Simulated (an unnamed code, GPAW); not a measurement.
# TiSeS (model structure): what the settings do to the optical spectrum, part 2 of 2

How far do the settings move the optical read-outs of TiSeS (model structure)? The cell was made here by substitution or stacking, whether or not such a phase is known. The cell is first relaxed with the unnamed code.

GPAW 26.7.0; DFT, PBE, plane-wave PAW (GPAW data sets), scalar-relativistic, RPA, optical limit.

So far. Step 6 (Fewer bands): The strongest peak goes from 4.44 to 4.47 eV. Step 8 (Carrier damping, 0.01 eV): The strongest peak stays at 4.44 eV.

## Step 9: Tetrahedron sum

Another way to do the sum over the zone.

File df.py:

```python
from gpaw.response.df import DielectricFunction

df = DielectricFunction('full.gpw', frequencies={'type': 'nonlinear', 'domega0': 0.03, 'omega2': 8},
                        ecut=30,
                        eta=0.2,
                        nbands=47,
                        truncation='2D',
                        integrationmode='tetrahedron integration',
                        rate=0.03,
                        txt='df.txt')
for direction in ['x']:
    df.get_polarizability(xc='RPA', direction=direction, filename=f'df_{direction}.csv')
```

On the command line:

```
$ OMP_NUM_THREADS=1 python df.py
```

Numbers of over 12 decimals in the logs are rounded to 6 here.

Output:

```text
Using integrator: TetrahedronIntegrator
NonLinearFrequencyDescriptor(from 0.000 to 79.533 eV, 519 points)
Nonperiodic BCs:  [False False  True]
Using integrator: TetrahedronIntegrator
NonLinearFrequencyDescriptor(from 0.000 to 79.533 eV, 519 points)
Nonperiodic BCs:  [False False  True]
Using integrator: TetrahedronIntegrator

Calculating chi0 body with:
    Ground state adapter containing:
    Number of spins: 1
    Number of kpoints: 900
    Number of irreducible kpoints: 91
    Number of completely occupied states: 10
    Number of partially occupied states: 14

[...]
In total 12 allowed symmetries.

91 groups of equivalent kpoints. 89.888889% reduction.

Calculating drude chi0 with:
    Number of frequency points:519
    Plasma frequency decay rate: 0.03 eV

    Ground state adapter containing:
    Number of spins: 1
    Number of kpoints: 900
    Number of irreducible kpoints: 91
    Number of completely occupied states: 10
    Number of partially occupied states: 14

Symmetries of q_c:
    Direct symmetries (Uq -> q): 6
    Indirect symmetries (TUq -> q): 6
In total 12 allowed symmetries.

91 groups of equivalent kpoints. 89.888889% reduction.

Plasma frequency:
[[0.87+0.j 0.  +0.j 0.  -0.j]
 [0.  +0.j 0.87-0.j 0.  +0.j]
 [0.  +0.j 0.  +0.j 0.  +0.j]]
```

This step gave:

* strongest absorbance peak: 4.555 eV
* peak absorbance: 11.34 %

The tetrahedron sum gives smoother curves; where it departs from the point sum, at least one of the two isn't converged on this mesh.

The runs together. Table of absorbance of the free sheet by photon energy; read off at these points:

```csv
photon energy (eV),base run (%),tetrahedron sum (%)
0.50,1.53,1.36
1.00,5.36,5.33
1.31,9.33,9.58
1.50,7.67,8.40
2.00,4.40,4.76
2.50,5.19,5.49
3.00,5.80,6.06
3.50,7.83,7.92
4.00,10.8,11.2
4.42,10.9,11.3
4.50,10.9,11.3
4.56,10.8,11.3
5.00,9.37,9.25
5.50,8.23,7.84
6.00,5.99,5.85
6.50,4.57,4.51
7.00,4.07,4.00
7.50,5.84,5.86
8.00,6.03,6.18
8.50,6.94,7.05
9.00,8.71,8.85
9.50,8.66,8.77
10.00,9.38,9.38
10.17,9.78,9.76
10.50,9.20,9.20
11.00,7.73,7.74
11.50,6.82,6.63
12.00,6.56,6.46
12.50,7.03,6.94
13.00,6.26,6.42
13.50,6.24,6.12
14.00,6.65,6.64
14.50,5.91,5.93
```

The strongest peak goes from 4.44 to 4.56 eV.

## Step 10: Coarser mesh, 18×18×1

The spectrum is a sum over the zone, so the mesh is the first thing to converge.

This step: DFT, PBE, plane-wave PAW (GPAW data sets), scalar-relativistic, bands at fixed density (GPAW 26.7.0).

File nscf.py:

```python
from ase.dft.bandgap import bandgap
from gpaw import GPAW, FermiDirac

calc = GPAW('gs.gpw').fixed_density(kpts={'size': (18, 18, 1), 'gamma': True}, nbands=53, convergence={'bands': 47},
                                    occupations=FermiDirac(0.05), txt='nscf.txt')
print('gap (eV)', bandgap(calc, output=None)[0])
print('direct gap (eV)', bandgap(calc, direct=True, output=None)[0])
print('top band over the Fermi level (eV)', min(calc.get_eigenvalues(kpt=k)[46] for k in range(len(calc.get_ibz_k_points()))) - calc.get_fermi_level())
calc.write('full.gpw', mode='all')
```

On the command line:

```
$ OMP_NUM_THREADS=1 python nscf.py
```

Output:

```text
Diagonalizing LCAO Hamiltonian
Converting LCAO to pw mode
convergence criteria:
- Maximum integral of absolute [eigenst]ate change: 4e-08 eV^2 / valence electron
maximum number of iterations: 150

SCF iterations
|iter     |      energy | eigst |  dens |
|iter:   1||             | +3.36 |       |
|iter:   2||             | +2.01 |       |
|iter:   3||             | +1.11 |       |
[...]
|iter:  17||             | -7.01 |       |
|iter:  18||             | -7.30 |       |
|iter:  19||             | -7.75c|       |
SCF steps: 19
  __  _  _
 | _ |_)|_||  |
 |__||  | ||/\| - 26.7.0

Versions:
  Python: 3.12.14
  ASE:    3.29.0
  Numpy:  2.5.5
  Scipy:  1.18.1
  Libxc:  7.0.0

Input parameters:
  mode=PW(ecut=400.0),
  convergence={'bands': 47},
  gpts=array([16, 16, 90]),
  kpts=MonkhorstPack(size=(18, 18, 1), gamma=True),
  maxiter=150,
  nbands=53,
  occupations=Occupations(name='fermi-dirac', width=0.05, fixmagmom=False),
  parallel={},
  xc=XC(name='PBE')

--- standard output ---
gap (eV) 0.0
direct gap (eV) 0.0
top band over the Fermi level (eV) 17.164244
```

## Step 11: Dielectric function on the coarser mesh, 18×18×1

A change of the response mesh tests the sum over the zone.

This step: DFT, PBE, plane-wave PAW (GPAW data sets), scalar-relativistic, RPA, optical limit (GPAW 26.7.0).

Edit df.py of step 9 so:

```diff
@@ -7,3 +7,2 @@
                         truncation='2D',
-                        integrationmode='tetrahedron integration',
                         rate=0.03,
```

On the command line:

```
$ OMP_NUM_THREADS=1 python df.py
```

Output:

```text
Using integrator: PointIntegrator
NonLinearFrequencyDescriptor(from 0.000 to 79.533 eV, 519 points)
Nonperiodic BCs:  [False False  True]
Using integrator: PointIntegrator
NonLinearFrequencyDescriptor(from 0.000 to 79.533 eV, 519 points)
Nonperiodic BCs:  [False False  True]
Using integrator: PointIntegrator

Calculating chi0 body with:
    Ground state adapter containing:
    Number of spins: 1
    Number of kpoints: 324
    Number of irreducible kpoints: 37
    Number of completely occupied states: 10
    Number of partially occupied states: 14

[...]
Integral kind: spectral function wings

Calculating drude chi0 with:
    Number of frequency points:519
    Plasma frequency decay rate: 0.03 eV

    Ground state adapter containing:
    Number of spins: 1
    Number of kpoints: 324
    Number of irreducible kpoints: 37
    Number of completely occupied states: 10
    Number of partially occupied states: 14

Symmetries of q_c:
    Direct symmetries (Uq -> q): 6
    Indirect symmetries (TUq -> q): 6
In total 12 allowed symmetries.

37 groups of equivalent kpoints. 88.580247% reduction.

Integral kind: intraband
Plasma frequency:
[[1.2-0.j 0. -0.j 0. +0.j]
 [0. -0.j 1.2-0.j 0. +0.j]
 [0. +0.j 0. +0.j 0. -0.j]]
```

This step gave:

| Property | Result |
| --- | --- |
| strongest absorbance peak | 4.370 eV |
| peak absorbance | 11.04 % |

The runs together. Absorbance of the free sheet against photon energy; read off at these points:

```csv
photon energy (eV),base run (%),"dielectric function on the coarser mesh, 18×18×1 (%)"
0.50,1.53,1.76
1.00,5.36,5.50
1.31,9.33,8.60
1.50,7.67,8.06
2.00,4.40,4.25
2.50,5.19,5.15
3.00,5.80,5.80
3.50,7.83,7.83
4.00,10.8,10.8
4.38,10.9,11.0
4.42,10.9,11.0
4.50,10.9,10.8
5.00,9.37,9.29
5.50,8.23,8.20
6.00,5.99,5.96
6.50,4.57,4.57
7.00,4.07,4.07
7.50,5.84,5.92
8.00,6.03,6.01
8.50,6.94,6.88
9.00,8.71,8.48
9.50,8.66,8.62
10.00,9.38,9.42
10.17,9.78,9.82
10.50,9.20,9.08
11.00,7.73,7.71
11.50,6.82,6.89
12.00,6.56,6.57
12.50,7.03,6.92
13.00,6.26,6.41
13.50,6.24,6.17
14.00,6.65,6.76
14.50,5.91,5.83
```

The strongest peak goes from 4.44 to 4.37 eV.

## Step 12: Outcome

| Property | Result |
| --- | --- |
| strongest absorbance peak | 4.44 eV |
| peak absorbance | 10.9 % |

**Reading.** In the base run the highest peak of the absorbance, the carriers’ rise at the lowest energies apart, is 10.9 % of normally incident light, at 4.44 eV (E ∥ x, up to 15 eV). The carriers' damping of 0.03 eV is typed, not computed; it shapes the response at the lowest energies. The run has no spin polarisation; magnetic order or correlation, untested here, could change the spectrum. The sum runs over mesh points, so small or evenly spaced maxima can still be ripples of the mesh. GPAW gives the polarisability directly, with the Coulomb interaction cut off across the sheet. In this version of GPAW the matrix elements of the optical limit are incomplete, which can lower ε − 1 by up to a tenth where first-row anions or d states rule, and shift it by more in d metals. GPAW's carrier term has the form −ωp²/(ω + i·rate)², which damps like twice the rate and fails at low energy, so the curves leave the lowest energies out.

[Machine, clock and banner lines and Python warnings are left out of the logs.]

[Logs are printed without paths, hosts, clocks, repeated set-up lines and the standing remarks that a program may print on its own settings, such as how far it seeks lower states.]

[Hosts, paths, dates, database ids (printed as entryN), source tags and the programs' standing remarks are cut or masked in the printed files.]
